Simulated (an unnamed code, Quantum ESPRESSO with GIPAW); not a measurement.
# CO2: NMR parameters from first principles

What would the 13C NMR spectrum of CO2 look like, and which site gives which line?

Program: Quantum ESPRESSO with GIPAW 8.0dev (patched build). Level of theory: DFT, PBEsol, plane-wave PAW (pslibrary 1.0.0 recipes), scalar-relativistic, GIPAW; a patched development version of the program. Results are calculated unless marked as measured.

**1. The starting structure**

It takes space group P4_2/mnm (No. 136, tetragonal). The conventional cell has a = 3.516 Å, b = 3.516 Å, c = 4.104 Å, α = 90.00°, β = 90.00°, γ = 90.00°. Nearest to O lie 1 C at 1.16 Å. Nearest to C lie 2 O at 1.16 Å. Farther neighbours and most contacts between anions are not listed.

The cell is an entry of the Crystallography Open Database; it need not be the form that is stable at ambient conditions.

This structure had its atoms relaxed beforehand (DFT, PBEsol, plane-wave PAW (pslibrary 1.0.0 recipes), Quantum ESPRESSO with GIPAW), starting from the database entry, since shieldings follow bond lengths closely.

**2. The SCF step**

The shielding is a linear response of the occupied states, which this run provides. It is converged far beyond what an energy needs, since the response uses the wavefunctions themselves. No empty states are asked for: the response is solved without them. The mesh has a spacing of 0.39 Å⁻¹ at most. The PAW files were made with ld1.x from the pslibrary 1.0.0 recipes, with GIPAW reconstruction switched on.

The input, scf.in:

```
&control
  calculation = 'scf'
  prefix = 'x'
  outdir = './tmp/'
  pseudo_dir = './'
/
&system
  ibrav = 0
  nat = 6
  ntyp = 2
  ecutwfc = 55
  ecutrho = 330
  nbnd = 16
/
&electrons
  conv_thr = 1.0d-10
  mixing_beta = 0.7
  electron_maxstep = 100
/
ATOMIC_SPECIES
  O 15.999 O.pbesol-n-kjpaw_psl.1.0.0-gipaw.UPF
  C 12.011 C.pbesol-n-kjpaw_psl.1.0.0-gipaw.UPF
CELL_PARAMETERS angstrom
  3.51610000 0.00000000 0.00000000
  0.00000000 3.51610000 0.00000000
  0.00000000 0.00000000 4.10430000
ATOMIC_POSITIONS crystal
  O 0.73378866 0.26621134 0.50000000
  O 0.76621134 0.76621134 -0.00000000
  O 0.26621134 0.73378866 0.50000000
  O 0.23378866 0.23378866 0.00000000
  C 0.50000000 0.50000000 0.50000000
  C 0.00000000 0.00000000 0.00000000
K_POINTS automatic
  5 5 4 0 0 0
```

Command:

```console
mpirun -np 4 pw.x -nk 4 -in scf.in > scf.out
```

What it wrote:

```text
using ibrav=0 with symmetry is DISCOURAGED, use correct ibrav instead

     bravais-lattice index     =            0
     lattice parameter (alat)  =       6.6445  a.u.
     unit-cell volume          =     342.4192 (a.u.)^3
     number of atoms/cell      =            6
     number of atomic types    =            2
     number of electrons       =        32.00
     number of Kohn-Sham states=           16
     kinetic-energy cutoff     =      55.0000  Ry
     charge density cutoff     =     330.0000  Ry
     scf convergence threshold =      1.0E-10
     mixing beta               =       0.7000
     number of iterations used =            8  plain     mixing
     Exchange-correlation= SLA-PW-PSX-PSC
                           (   1   4  10   8   0   0   0)
[...]
O                 6.00    15.99900     O ( 1.00)
     C                 4.00    12.01100     C ( 1.00)

     16 Sym. Ops., with inversion, found ( 8 have fractional translation)
[...]
number of k points=    18
[...]
Dense  grid:    34741 G-vectors     FFT dimensions: (  40,  40,  48)

     Smooth grid:    18885 G-vectors     FFT dimensions: (  32,  32,  40)

     Check: negative core charge=   -0.000010

     Initial potential from superposition of free atoms

     starting charge      31.9999, renormalised to      32.0000
     Starting wfcs are   24 randomized atomic wfcs

     Self-consistent Calculation

     iteration #  1     ecut=    55.00 Ry     beta= 0.70
     Davidson diagonalization with overlap
     ethr =  1.00E-02,  avg # of iterations =  2.6

     total energy              =    -200.14299078 Ry
     estimated scf accuracy    <       0.82313268 Ry

     iteration #  2     ecut=    55.00 Ry     beta= 0.70
     Davidson diagonalization with overlap
     ethr =  2.57E-03,  avg # of iterations =  6.5

     total energy              =    -200.67587103 Ry
     estimated scf accuracy    <       0.24901928 Ry

     iteration #  3     ecut=    55.00 Ry     beta= 0.70
     Davidson diagonalization with overlap
     ethr =  7.78E-04,  avg # of iterations =  4.4

     total energy              =    -200.66932605 Ry
     estimated scf accuracy    <       0.12476248 Ry

[...]
c_bands:  3 eigenvalues not converged
     c_bands: 3 eigenvalues not converged on the other pools
[...]
c_bands:  1 eigenvalues not converged
[...]
total energy              =    -200.74739421 Ry
[...]
iteration # 48     ecut=    55.00 Ry     beta= 0.70
     Davidson diagonalization with overlap
     ethr =  2.15E-11,  avg # of iterations =  1.1

     total energy              =    -200.74739421 Ry
     estimated scf accuracy    <          6.3E-09 Ry

     iteration # 49     ecut=    55.00 Ry     beta= 0.70
     Davidson diagonalization with overlap
     ethr =  1.96E-11,  avg # of iterations =  4.7

     End of self-consistent calculation
     [one-electron energies left out]

!    total energy              =    -200.74739421 Ry
     total all-electron energy =      -751.754668 Ry
     estimated scf accuracy    <          7.3E-11 Ry

     The total energy is the sum of the following terms:
     one-electron contribution =     -39.86700337 Ry
     hartree contribution      =      38.52267462 Ry
     xc contribution           =     -38.49482921 Ry
     ewald contribution        =    -112.36744787 Ry
     one-center paw contrib.   =     -48.54078837 Ry

     convergence has been achieved in  49 iterations
[...]
JOB DONE.
```

Run time: 23 s. Hardware: 4 MPI ranks of Arm Neoverse V2, shared host; peak memory 0.29 GiB; 91 s of CPU time.

It converged in 49 cycles to an estimated accuracy of 7e-11 Ry, on 18 irreducible k-points.

**3. GIPAW: job nmr**

A uniform field breaks periodicity, so gipaw.x applies it as a wave of small q and takes the limit. It solves for the first-order states, builds the induced current and gets the field at each nucleus by Biot–Savart; the PAW spheres add what the smooth waves miss near the nuclei. pawproj makes the reconstruction use the PAW data sets' own projectors.

The input, nmr.in:

```
&inputgipaw
  job = 'nmr'
  prefix = 'x'
  tmp_dir = './tmp/'
  restart_mode = 'from_scratch'
  verbosity = 'low'
  q_gipaw = 0.01
  spline_ps = .true.
  conv_threshold = 1.0d-11
  use_nmr_macroscopic_shape = .false.
  pawproj(1) = .true.
  pawproj(2) = .true.
/
```

Command:

```console
mpirun -np 4 gipaw.x -in nmr.in > nmr.out
```

What it wrote:

```text
[banner, memory and clock lines left out]
[a note of our patched build left out]

     Parallelizing q-star over 1 images

     IMPORTANT: XC functional enforced from input :
     Exchange-correlation= PBESOL
                           (   1   4  10   8   0   0   0)
     Any further DFT definition will be discarded
     Please, verify this is what you really want

     Check: negative core charge=   -0.000010
[...]
alpha_pv=     45.0983 eV

     spline_ps is .false., expect some extrapolation errors

     q-space interpolation up to    66.00 Rydberg

     GIPAW job: nmr
     NMR macroscopic correction: no
[...]
Computing the magnetic susceptibility     isolve=0    ethr=  0.1000E-10
     Starting from scratch
     k-point #    1 of    18      pool #  1    cpu time:       0.3
[...]
End of magnetic susceptibility calculation

     f-sum rule (1st term):
           -29.9706          0.0000          0.0000
             0.0000        -29.9706          0.0000
             0.0000          0.0000        -29.9426

     f-sum rule (2nd term):
            -0.7088          0.0000          0.0000
             0.0000         -0.7088          0.0000
             0.0000          0.0000         -0.7366

     f-sum rule (should be   -30.6776):
           -30.6794          0.0000          0.0000
             0.0000        -30.6794          0.0000
             0.0000          0.0000        -30.6792

[... susceptibilities left out ...]
     Contributions to the NMR chemical shifts: -------------------------------

     Macroscopic shape contribution in ppm:                    0.00
             0.0000          0.0000          0.0000
             0.0000          0.0000          0.0000
             0.0000          0.0000          0.0000

     Core contribution in ppm:

     Atom  1  O   pos: (  0.733789  0.266211  0.583644)  core sigma:         270.50
     Atom  2  O   pos: (  0.766211  0.766211  0.000000)  core sigma:         270.50
     Atom  3  O   pos: (  0.266211  0.733789  0.583644)  core sigma:         270.50
     Atom  4  O   pos: (  0.233789  0.233789  0.000000)  core sigma:         270.50
     Atom  5  C   pos: (  0.500000  0.500000  0.583644)  core sigma:         199.99
     Atom  6  C   pos: (  0.000000  0.000000  0.000000)  core sigma:         199.99

     Bare contribution in ppm:

     Atom  1  O   pos: (  0.733789  0.266211  0.583644)  bare sigma:          28.42
[...]
Atom  2  O   pos: (  0.766211  0.766211  0.000000)  bare sigma:          28.42
[...]
Atom  3  O   pos: (  0.266211  0.733789  0.583644)  bare sigma:          28.42
[...]
Atom  4  O   pos: (  0.233789  0.233789  0.000000)  bare sigma:          28.42
[...]
Atom  5  C   pos: (  0.500000  0.500000  0.583644)  bare sigma:         -57.79
[...]
Atom  6  C   pos: (  0.000000  0.000000  0.000000)  bare sigma:         -57.79
[...]
Diamagnetic contribution in ppm:

     Atom  1  O   pos: (  0.733789  0.266211  0.583644)  dia sigma:          17.42
[...]
Atom  2  O   pos: (  0.766211  0.766211  0.000000)  dia sigma:          17.42
[...]
Atom  3  O   pos: (  0.266211  0.733789  0.583644)  dia sigma:          17.42
[...]
Atom  4  O   pos: (  0.233789  0.233789  0.000000)  dia sigma:          17.42
[...]
Atom  5  C   pos: (  0.500000  0.500000  0.583644)  dia sigma:           4.72
[...]
Atom  6  C   pos: (  0.000000  0.000000  0.000000)  dia sigma:           4.72
[...]
Paramagnetic contribution in ppm:

     Atom  1  O   pos: (  0.733789  0.266211  0.583644)  para sigma:           6.64
[...]
Atom  2  O   pos: (  0.766211  0.766211  0.000000)  para sigma:           6.64
[...]
Atom  3  O   pos: (  0.266211  0.733789  0.583644)  para sigma:           6.64
[...]
Atom  4  O   pos: (  0.233789  0.233789  0.000000)  para sigma:           6.64
[...]
Atom  5  C   pos: (  0.500000  0.500000  0.583644)  para sigma:         -82.43
[...]
Atom  6  C   pos: (  0.000000  0.000000  0.000000)  para sigma:         -82.43
[...]
Paramagnetic US occ-occ contribution in ppm:

     Atom  1  O   pos: (  0.733789  0.266211  0.583644)  para_oo sigma:          -3.49
[...]
Atom  2  O   pos: (  0.766211  0.766211  0.000000)  para_oo sigma:          -3.49
[...]
Atom  3  O   pos: (  0.266211  0.733789  0.583644)  para_oo sigma:          -3.49
[...]
Atom  4  O   pos: (  0.233789  0.233789  0.000000)  para_oo sigma:          -3.49
[...]
Atom  5  C   pos: (  0.500000  0.500000  0.583644)  para_oo sigma:          -1.03
[...]
Atom  6  C   pos: (  0.000000  0.000000  0.000000)  para_oo sigma:          -1.03
[...]
Paramagnetic US L_R Q_R contribution in ppm:

     Atom  1  O   pos: (  0.733789  0.266211  0.583644)  para_lq sigma:        -206.32
[...]
Atom  2  O   pos: (  0.766211  0.766211  0.000000)  para_lq sigma:        -206.32
[...]
Atom  3  O   pos: (  0.266211  0.733789  0.583644)  para_lq sigma:        -206.32
[...]
Atom  4  O   pos: (  0.233789  0.233789  0.000000)  para_lq sigma:        -206.32
[...]
Atom  5  C   pos: (  0.500000  0.500000  0.583644)  para_lq sigma:         -27.45
[...]
Atom  6  C   pos: (  0.000000  0.000000  0.000000)  para_lq sigma:         -27.45
[...]
Total NMR chemical shifts in ppm: ---------------------------------------
     (adopting the Simpson convention for anisotropy and asymmetry)-----------

     Atom  1  O   pos: (  0.733789  0.266211  0.583644)  Total sigma:         113.17
           163.2611       -137.9498          0.0000
          -137.9498        163.2611          0.0000
            -0.0000          0.0000         13.0028

     O       1    anisotropy:    282.05    eta:    0.0655
[...]
Atom  2  O   pos: (  0.766211  0.766211  0.000000)  Total sigma:         113.17
[... its tensor is left out ...]
     Atom  3  O   pos: (  0.266211  0.733789  0.583644)  Total sigma:         113.17
[... its tensor is left out ...]
     Atom  4  O   pos: (  0.233789  0.233789  0.000000)  Total sigma:         113.17
[... its tensor is left out ...]
     Atom  5  C   pos: (  0.500000  0.500000  0.583644)  Total sigma:          36.01
            89.1988       -165.0875          0.0000
          -165.0875         89.1988          0.0000
             0.0000         -0.0000        -70.3591

     C       5    anisotropy:    327.41    eta:    0.0253
[...]
Atom  6  C   pos: (  0.000000  0.000000  0.000000)  Total sigma:          36.01
[... its tensor is left out ...]
```

Run time: 55 s. Hardware: 4 MPI ranks; peak memory 0.24 GiB; 3.7 min of CPU time.

The f-sum rule is met to 0.0018 of 30.7 (0.006 %). Converged shieldings require that this miss be small, but a small miss does not prove them.

From the symmetric part of each tensor, with principal values σ11 ≤ σ22 ≤ σ33: σ_iso is their mean, the span is σ33 − σ11 and the skew 3(σ_iso − σ22)/span. (gipaw.x prints an anisotropy in another convention.)

| site | atom no. | atoms in cell | σ_iso (ppm) | span (ppm) | skew |
| --- | --- | --- | --- | --- | --- |
| O | 1 | 4 | 113.2 | 288.2 | 0.91 |
| C | 5 | 2 | 36.0 | 330.2 | 0.97 |

The macroscopic shape term is switched off. For a spherical sample the valence susceptibility of this run would add about 10 ppm to every site, a rough estimate, since the susceptibility converges slowly and lacks part of the PAW terms. Differences within the crystal don't depend on it, but shieldings of different compounds can't be compared to better than a few ppm without it.

In this run the largest span is that of C (site symmetry mmm), with principal values -75.9, -70.4 and 254.3 ppm. On O the most shielded direction lies along its short bond to C: a field along the bond can't mix the bonding orbital with those across it, so the paramagnetic term is smallest there.

[end of part 1 of 2]

[Banner, clock, file and message-heading lines were taken out of the pw.x and gipaw.x logs.]

[Logs are printed without paths, hosts, clocks, repeated set-up lines and the standing remarks that a program may print on its own settings, such as how far it seeks lower states.]

[Hosts, paths, dates, database ids (printed as entryN), source tags and the programs' standing remarks are cut or masked in the printed files.]

[Where no reference line passes its bar on scatter, no shift is given, so a measured shift of this compound may stand uncompared.]
